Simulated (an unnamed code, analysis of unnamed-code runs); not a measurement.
**Ga2S3 (Cc), nudged elastic band: V_S hop (3.7 Å) (q = +2)**

Wanted: path and barrier of a jump of S in Ga2S3 (Cc) at charge +2. The case: V_S hop (3.7 Å), in a cell of 80 host atoms with 1 S taken out.

Calculated with the unnamed code; plane-wave PAW DFT, PBEsol; nudged elastic band between two relaxed defect structures at fixed charge in a uniform background.

### 1. Set-up

The cell holds 79 atoms: 32 Ga and 47 S. Cell: a = 12.829 Å, b = 12.829 Å, c = 14.008 Å, α = 116.5°, β = 116.5°, γ = 59.8°. It derives from Ga2S3 (space group Cc). Nearest the centre at fractional (0.661, 0.163, 0.369): Ga44 at 1.42 Å, S47 at 1.83 Å, Ga2 at 3.00 Å, S5 at 3.11 Å, S69 at 3.13 Å, S46 at 3.25 Å, S58 at 3.29 Å, Ga43 at 3.60 Å. The cell carries charge +2.

The cell's shortest repeat is 12.8 Å.

### 2. Relaxation of the start point, charge +2

The ends come first: from an unrelaxed start the top is counted from too high an energy, and the barrier comes out too low. Small random displacements break the symmetry of the ideal sites, so that the defect can distort if it gains by it. The charge of +2 is set by the electron count, and a uniform background keeps the cell neutral.

qp2.start/input.yaml

```yaml
crystal:
  lattice:
    - [11.12258966, -6.39364799, -0.00846553]
    - [11.12258966, 6.39364799, -0.00846553]
    - [-7.20867962, 0.0, 12.01065786]
  atoms:
    - { symbol: Ga, position: [0.36527184, 0.43204985, 0.19032218] }
    - { symbol: Ga, position: [0.43204985, 0.36527184, 0.44032218] }
    - { symbol: Ga, position: [0.17983946, 0.2765625, 0.18578605] }
    - { symbol: Ga, position: [0.2765625, 0.17983946, 0.43578605] }
    - { symbol: S, position: [0.37779994, 0.28152977, 0.24743042] }
    - { symbol: S, position: [0.28152977, 0.37779994, 0.49743042] }
    - { symbol: S, position: [0.20311638, 0.11944372, 0.24340333] }
    - { symbol: S, position: [0.11944372, 0.20311638, 0.49340333] }
    - { symbol: S, position: [0.45836634, 0.04502023, 0.00855651] }
    - { symbol: S, position: [0.04502023, 0.45836634, 0.25855651] }
    - { symbol: Ga, position: [0.36527184, 0.43204985, 0.69032218] }
    - { symbol: Ga, position: [0.43204985, 0.36527184, 0.94032218] }
    - { symbol: Ga, position: [0.17983946, 0.2765625, 0.68578605] }
    - { symbol: Ga, position: [0.2765625, 0.17983946, 0.93578605] }
    - { symbol: S, position: [0.37779994, 0.28152977, 0.74743042] }
    - { symbol: S, position: [0.28152977, 0.37779994, 0.99743042] }
    - { symbol: S, position: [0.20311638, 0.11944372, 0.74340333] }
    - { symbol: S, position: [0.11944372, 0.20311638, 0.99340333] }
    - { symbol: S, position: [0.45836634, 0.04502023, 0.50855651] }
    - { symbol: S, position: [0.04502023, 0.45836634, 0.75855651] }
    - { symbol: Ga, position: [0.36527184, 0.93204985, 0.19032218] }
    - { symbol: Ga, position: [0.43204985, 0.86527184, 0.44032218] }
    - { symbol: Ga, position: [0.17983946, 0.7765625, 0.18578605] }
    - { symbol: Ga, position: [0.2765625, 0.67983946, 0.43578605] }
    - { symbol: S, position: [0.37779994, 0.78152977, 0.24743042] }
    - { symbol: S, position: [0.28152977, 0.87779994, 0.49743042] }
    - { symbol: S, position: [0.20311638, 0.61944372, 0.24340333] }
    - { symbol: S, position: [0.11944372, 0.70311638, 0.49340333] }
    - { symbol: S, position: [0.45836634, 0.54502023, 0.00855651] }
    - { symbol: S, position: [0.04502023, 0.95836634, 0.25855651] }
    - { symbol: Ga, position: [0.36527184, 0.93204985, 0.69032218] }
    - { symbol: Ga, position: [0.43204985, 0.86527184, 0.94032218] }
    - { symbol: Ga, position: [0.17983946, 0.7765625, 0.68578605] }
    - { symbol: Ga, position: [0.2765625, 0.67983946, 0.93578605] }
    - { symbol: S, position: [0.37779994, 0.78152977, 0.74743042] }
    - { symbol: S, position: [0.28152977, 0.87779994, 0.99743042] }
    - { symbol: S, position: [0.20311638, 0.61944372, 0.74340333] }
    - { symbol: S, position: [0.11944372, 0.70311638, 0.99340333] }
    - { symbol: S, position: [0.45836634, 0.54502023, 0.50855651] }
    - { symbol: S, position: [0.04502023, 0.95836634, 0.75855651] }
    - { symbol: Ga, position: [0.86527184, 0.43204985, 0.19032218] }
    - { symbol: Ga, position: [0.93204985, 0.36527184, 0.44032218] }
    - { symbol: Ga, position: [0.67983946, 0.2765625, 0.18578605] }
    - { symbol: Ga, position: [0.7765625, 0.17983946, 0.43578605] }
    - { symbol: S, position: [0.87779994, 0.28152977, 0.24743042] }
    - { symbol: S, position: [0.78152977, 0.37779994, 0.49743042] }
    - { symbol: S, position: [0.70311638, 0.11944372, 0.24340333] }
    - { symbol: S, position: [0.95836634, 0.04502023, 0.00855651] }
    - { symbol: S, position: [0.54502023, 0.45836634, 0.25855651] }
    - { symbol: Ga, position: [0.86527184, 0.43204985, 0.69032218] }
    - { symbol: Ga, position: [0.93204985, 0.36527184, 0.94032218] }
    - { symbol: Ga, position: [0.67983946, 0.2765625, 0.68578605] }
    - { symbol: Ga, position: [0.7765625, 0.17983946, 0.93578605] }
    - { symbol: S, position: [0.87779994, 0.28152977, 0.74743042] }
    - { symbol: S, position: [0.78152977, 0.37779994, 0.99743042] }
    - { symbol: S, position: [0.70311638, 0.11944372, 0.74340333] }
    - { symbol: S, position: [0.61944372, 0.20311638, 0.99340333] }
    - { symbol: S, position: [0.95836634, 0.04502023, 0.50855651] }
    - { symbol: S, position: [0.54502023, 0.45836634, 0.75855651] }
    - { symbol: Ga, position: [0.86527184, 0.93204985, 0.19032218] }
    - { symbol: Ga, position: [0.93204985, 0.86527184, 0.44032218] }
    - { symbol: Ga, position: [0.67983946, 0.7765625, 0.18578605] }
    - { symbol: Ga, position: [0.7765625, 0.67983946, 0.43578605] }
    - { symbol: S, position: [0.87779994, 0.78152977, 0.24743042] }
    - { symbol: S, position: [0.78152977, 0.87779994, 0.49743042] }
    - { symbol: S, position: [0.70311638, 0.61944372, 0.24340333] }
    - { symbol: S, position: [0.61944372, 0.70311638, 0.49340333] }
    - { symbol: S, position: [0.95836634, 0.54502023, 0.00855651] }
    - { symbol: S, position: [0.54502023, 0.95836634, 0.25855651] }
    - { symbol: Ga, position: [0.86527184, 0.93204985, 0.69032218] }
    - { symbol: Ga, position: [0.93204985, 0.86527184, 0.94032218] }
    - { symbol: Ga, position: [0.67983946, 0.7765625, 0.68578605] }
    - { symbol: Ga, position: [0.7765625, 0.67983946, 0.93578605] }
    - { symbol: S, position: [0.87779994, 0.78152977, 0.74743042] }
    - { symbol: S, position: [0.78152977, 0.87779994, 0.99743042] }
    - { symbol: S, position: [0.70311638, 0.61944372, 0.74340333] }
    - { symbol: S, position: [0.61944372, 0.70311638, 0.99340333] }
    - { symbol: S, position: [0.95836634, 0.54502023, 0.50855651] }
    - { symbol: S, position: [0.54502023, 0.95836634, 0.75855651] }
total_charge: 2
basis:
  ecutwfc: 420
  xc_grid: 2
hamiltonian:
  xc: pbesol
kpoints:
  mp_grid: { grid: [1, 1, 1], shift: [0.25, 0.25, 0.25] }
scf:
  occupations: { method: fixed }
  max_iter: 100
output:
  forces: true
relax:
  f_tol: 0.02
  max_steps: 70
  random_displacement: { amplitude: 0.03, seed: 5073 }
```

Command:

```
> dft run input.yaml --threads 32 --pin off --max-ram 84787MiB --backend cuda --events-out ev --progress --plain --runs-dir out --max-vram 78GiB
```

Numbers of over 12 decimals in the logs are rounded to 6 here.

Log:

```text
[... repeated set-up lines and file paths are left out, and long positions are rounded to six places ...]
The last accepted step is kept in <dir> (removed where the run ends without a failure and the disk answers)
Engine: dft, aarch64-unknown-linux-gnu
Pseudopotentials: kind: paw
Pseudopotential: Ga, paw, valence charge 13, recommended cutoff 420 eV (normal), Ga.paw
Pseudopotential: S, paw, valence charge 6, recommended cutoff 420 eV (normal), S.paw
Functional definition: PBEsol
  exchange = pbesol_x
  correlation = pbesol_c
[...]
Crystal: 79 atoms, lattice volume = 1707.470 Å³
Basis set: ecut = 420 eV, 33429 PW (Γ), exchange–correlation on 180×180×192 points (8 copies of the dense FFT grid, shifted against one another)
Bands: 427, of which v1, the nominal top of the filled ones, is band 348 counted from 1 (347 counted from 0)
Symmetry: 1 space group operations
k-points: 1
Non-local potential: Ga, projectors of the file, l = 0: 2, l = 1: 2, l = 2: 3, l = 3: 1
Non-local potential: S, projectors of the file, l = 0: 2, l = 1: 2, l = 2: 2
PAW form: soft (Blöchl's): semilocal exchange-correlation on the pseudo side does not see the compensation charge
PAW frozen core: Ga, regenerated for the run's functional, and the local potential with it (the file was generated under x = pbe(κ = 0.804, μ = 0.219515), c = pbe(β = 0.066725))
PAW frozen core: S, regenerated for the run's functional, and the local potential with it (the file was generated under x = pbe(κ = 0.804, μ = 0.219515), c = pbe(β = 0.066725))
PAW one-centre angular grid: Ga, 590 points (default); XC on 64 Gauss nodes
PAW one-centre angular grid: S, 110 points (default); XC on 64 Gauss nodes
Initial density: superposition of atomic densities (neutral atoms scaled as one to the charged cell's electrons: chi_scale 0, normalization atom), corrected by the library's trained network
Initial wavefunctions: pseudopotential atomic-orbital guess
[...]
Functional: x = pbesol(κ = 0.804, μ = 0.123457), c = pbesol(β = 0.046)
SCF iter   1: F=—  HF=-161435.499238 eV  |F-HF|=—  |Δ(HF+E_count)|=         —  Δρ=9.60e-3  dr2=3.90e0  ethr=1.77e-3  ⟨swp⟩=5.0  Hψ=1258  notcnv=0  defer=76
preconditioner: auto → Resta (q_TF=auto, 2.349 Å⁻¹)  ε∞=3.9  [insulator: Δε(μ)=0.365 eV  Ē_g=13.998 eV  n_scr=380 (ndim 8)  ℏωp=23.7 eV  f_vac=0.025  ε∞_Penn≈3.9]
SCF iter   2: F=—  HF=-161434.563194 eV  |F-HF|=—  |Δ(HF+E_count)|=   9.36e-1  Δρ=3.22e-3  dr2=3.60e-1  ethr=5.61e-4  ⟨swp⟩=4.0  Hψ=815  notcnv=0  defer=77
[...]
SCF iter  16: F=-161434.428288 eV  HF=-161434.428288 eV  |F-HF|=5.74e-7  |Δ(HF+E_count)|=   3.39e-7  Δρ=3.76e-6  dr2=8.26e-7  ethr=1.44e-9  ⟨swp⟩=3.0  Hψ=1119  notcnv=0
SCF 1 converged in 16 iterations: F = -161434.428288 eV  dr2 = 8.26e-7
  greatest PAW one-centre occupation: 0.995 electrons in one spin orbital (limit 2), on the Ga atom at site 49 (counted from 0), in its partial waves of l = 2
relax step   1: F+E_penalty+E_count = -161434.42828757 eV  Δ(F+E_penalty+E_count) = +0.000e0 eV  max|allowed force component| = 1.007e0 eV/Å  Δτ_max = 0.0000 Å  (16 SCF iters, dr2 threshold 1.00e-5 eV, accepted)
[... the SCF cycles and remarks between the steps are left out from here to the last step ...]
relax step   2: F+E_penalty+E_count = -161435.27031057 eV  Δ(F+E_penalty+E_count) = -8.420e-1 eV  max|allowed force component| = 1.073e0 eV/Å  Δτ_max = 0.1956 Å  (7 SCF iters, dr2 threshold 6.33e-5 eV, accepted)
relax step   3: F+E_penalty+E_count = -161435.83832468 eV  Δ(F+E_penalty+E_count) = -5.680e-1 eV  max|allowed force component| = 7.980e-1 eV/Å  Δτ_max = 0.1950 Å  (6 SCF iters, dr2 threshold 7.20e-5 eV, accepted)
relax step   4: F+E_penalty+E_count = -161436.19162126 eV  Δ(F+E_penalty+E_count) = -3.533e-1 eV  max|allowed force component| = 6.056e-1 eV/Å  Δτ_max = 0.2000 Å  (5 SCF iters, dr2 threshold 1.00e-4 eV, accepted)
relax step   5: F+E_penalty+E_count = -161436.46666053 eV  Δ(F+E_penalty+E_count) = -2.750e-1 eV  max|allowed force component| = 2.036e-1 eV/Å  Δτ_max = 0.2000 Å  (8 SCF iters, dr2 threshold 1.00e-4 eV, accepted)
relax step   6: F+E_penalty+E_count = -161436.52331610 eV  Δ(F+E_penalty+E_count) = -5.666e-2 eV  max|allowed force component| = 1.716e-1 eV/Å  Δτ_max = 0.1459 Å  (8 SCF iters, dr2 threshold 4.69e-6 eV, accepted)
relax step   7: F+E_penalty+E_count = -161436.50575614 eV  Δ(F+E_penalty+E_count) = +1.756e-2 eV  max|allowed force component| = 2.357e-1 eV/Å  Δτ_max = 0.2000 Å  (8 SCF iters, dr2 threshold 3.33e-6 eV, rejected (line search))
relax step   8: F+E_penalty+E_count = -161436.54901104 eV  Δ(F+E_penalty+E_count) = -2.569e-2 eV  max|allowed force component| = 6.390e-2 eV/Å  Δτ_max = 0.0973 Å  (9 SCF iters, accepted)
relax step   9: F+E_penalty+E_count = -161436.55038544 eV  Δ(F+E_penalty+E_count) = -1.374e-3 eV  max|allowed force component| = 4.767e-2 eV/Å  Δτ_max = 0.0204 Å  (6 SCF iters, dr2 threshold 5.66e-7 eV, accepted)
[...]
SCF 10 converged in 7 iterations: F = -161436.551337 eV  dr2 = 2.90e-8
relax step  10: F+E_penalty+E_count = -161436.55133672 eV  Δ(F+E_penalty+E_count) = -9.513e-4 eV  max|allowed force component| = 1.303e-2 eV/Å  Δτ_max = 0.0202 Å  (7 SCF iters, accepted)
SCF converged after 7 iterations
[...]
- { symbol: Ga, position: [0.432743, 0.866011, 0.438989] }
    - { symbol: Ga, position: [0.182098, 0.776685, 0.184582] }
    - { symbol: Ga, position: [0.267410, 0.694359, 0.432694] }
    - { symbol: S, position: [0.380369, 0.779497, 0.246289] }
    - { symbol: S, position: [0.277969, 0.887788, 0.497345] }
    - { symbol: S, position: [0.201550, 0.621169, 0.241446] }
    - { symbol: S, position: [0.117623, 0.705589, 0.491746] }
    - { symbol: S, position: [0.464957, 0.539857, -0.000985] }
    - { symbol: S, position: [0.045198, 0.954643, 0.261276] }
    - { symbol: Ga, position: [0.367054, 0.933120, 0.690114] }
    - { symbol: Ga, position: [0.432982, 0.866210, 0.940257] }
    - { symbol: Ga, position: [0.180431, 0.777134, 0.684978] }
    - { symbol: Ga, position: [0.279592, 0.679553, 0.935845] }
    - { symbol: S, position: [0.377630, 0.783495, 0.746921] }
    - { symbol: S, position: [0.282194, 0.877809, 0.996396] }
    - { symbol: S, position: [0.203435, 0.620251, 0.743177] }
    - { symbol: S, position: [0.123896, 0.698958, 0.992962] }
    - { symbol: S, position: [0.443433, 0.550530, 0.505828] }
    - { symbol: S, position: [0.044218, 0.958406, 0.757874] }
    - { symbol: Ga, position: [0.861548, 0.436615, 0.190744] }
    - { symbol: Ga, position: [0.932787, 0.372301, 0.439893] }
    - { symbol: Ga, position: [0.679568, 0.279176, 0.186233] }
    - { symbol: Ga, position: [0.830414, 0.163986, 0.421442] }
    - { symbol: S, position: [0.877872, 0.283457, 0.246552] }
    - { symbol: S, position: [0.784769, 0.373803, 0.495805] }
    - { symbol: S, position: [0.712955, 0.115948, 0.245732] }
    - { symbol: S, position: [0.964917, 0.037631, 0.013166] }
    - { symbol: S, position: [0.545957, 0.457505, 0.263205] }
    - { symbol: Ga, position: [0.867390, 0.431115, 0.691292] }
    - { symbol: Ga, position: [0.944895, 0.364188, 0.947505] }
    - { symbol: Ga, position: [0.700965, 0.294920, 0.753612] }
    - { symbol: Ga, position: [0.782122, 0.170625, 0.943994] }
    - { symbol: S, position: [0.884292, 0.280796, 0.753993] }
    - { symbol: S, position: [0.786596, 0.368286, 0.992069] }
    - { symbol: S, position: [0.701941, 0.116892, 0.749891] }
    - { symbol: S, position: [0.618479, 0.201360, 0.995831] }
    - { symbol: S, position: [0.946765, 0.048572, 0.532014] }
    - { symbol: S, position: [0.535477, 0.457846, 0.719300] }
    - { symbol: Ga, position: [0.867627, 0.922486, 0.181787] }
    - { symbol: Ga, position: [0.926318, 0.862453, 0.437256] }
    - { symbol: Ga, position: [0.678019, 0.776795, 0.183243] }
    - { symbol: Ga, position: [0.769955, 0.682745, 0.433395] }
    - { symbol: S, position: [0.877776, 0.779086, 0.246103] }
    - { symbol: S, position: [0.774221, 0.881341, 0.496137] }
    - { symbol: S, position: [0.698248, 0.620373, 0.240343] }
    - { symbol: S, position: [0.616125, 0.701630, 0.492134] }
    - { symbol: S, position: [0.958355, 0.549114, 0.012280] }
    - { symbol: S, position: [0.546135, 0.958779, 0.259251] }
    - { symbol: Ga, position: [0.865885, 0.929428, 0.688116] }
    - { symbol: Ga, position: [0.935951, 0.858294, 0.937312] }
    - { symbol: Ga, position: [0.680944, 0.774907, 0.684405] }
    - { symbol: Ga, position: [0.775132, 0.676810, 0.932518] }
    - { symbol: S, position: [0.879510, 0.778358, 0.744570] }
    - { symbol: S, position: [0.781166, 0.874258, 0.991888] }
    - { symbol: S, position: [0.703095, 0.615742, 0.739623] }
    - { symbol: S, position: [0.618397, 0.701593, 0.990908] }
    - { symbol: S, position: [0.955821, 0.552393, 0.506804] }
    - { symbol: S, position: [0.548832, 0.956061, 0.760808] }
```

Elapsed: 7.8 s, on 1 × NVIDIA GB200 with 32 threads of Arm Neoverse V2, shared host; peak memory 1.4 GiB.

Step by step:

```csv
step,energy less that of the first step (eV),largest force component (eV/Å)
1,0.0000,1.0066
3,-1.4100,0.7980
5,-2.0384,0.2036
7,-2.0775,0.2357
9,-2.1221,0.0477
10,-2.1230,0.0130
```

Relaxation step 7 was tried and not accepted.

The atoms that moved most (Å, from the sites as typed, ahead of the random displacement, the mean shift of all atoms taken out):

```csv
atom,dx,dy,dz,length
Ga52,-0.050,-0.019,0.817,0.818
Ga2,-0.178,0.727,-0.197,0.774
Ga44,0.526,-0.447,-0.170,0.711
S59,0.171,0.057,-0.469,0.503
S58,-0.258,0.096,0.284,0.396
S6,-0.209,0.127,0.029,0.246
Ga24,0.082,0.150,-0.035,0.175
Ga53,-0.100,-0.095,0.101,0.171
```

Neighbours of S47 at the end:

```
atom  distance (Å)
Ga44         2.230
Ga60         2.355
Ga43         2.367
  S9         3.564
 S30         3.632
 S75         3.636
 S57         3.636
 S45         3.692
 S69         3.705
 S46         3.727
 S49         3.730
 S64         3.736
```

This step gave:

```
free energy                                                                                       : -161436.5513 eV
r.m.s. move of the farther half of the atoms                                                      : 0.06810 Å
largest move from the ideal geometry of this structure, a common shift of the far atoms taken out : 0.8407 Å
```

The relaxation gained 2.123 eV and ended with a largest force component of 0.013 eV/Å.

(Continued in part 2 of 3.)

[Logs are printed without paths, hosts, clocks, repeated set-up lines and the standing remarks that a program may print on its own settings, such as how far it seeks lower states.]

[Hosts, paths, dates, database ids (printed as entryN), source tags and the programs' standing remarks are cut or masked in the printed files.]
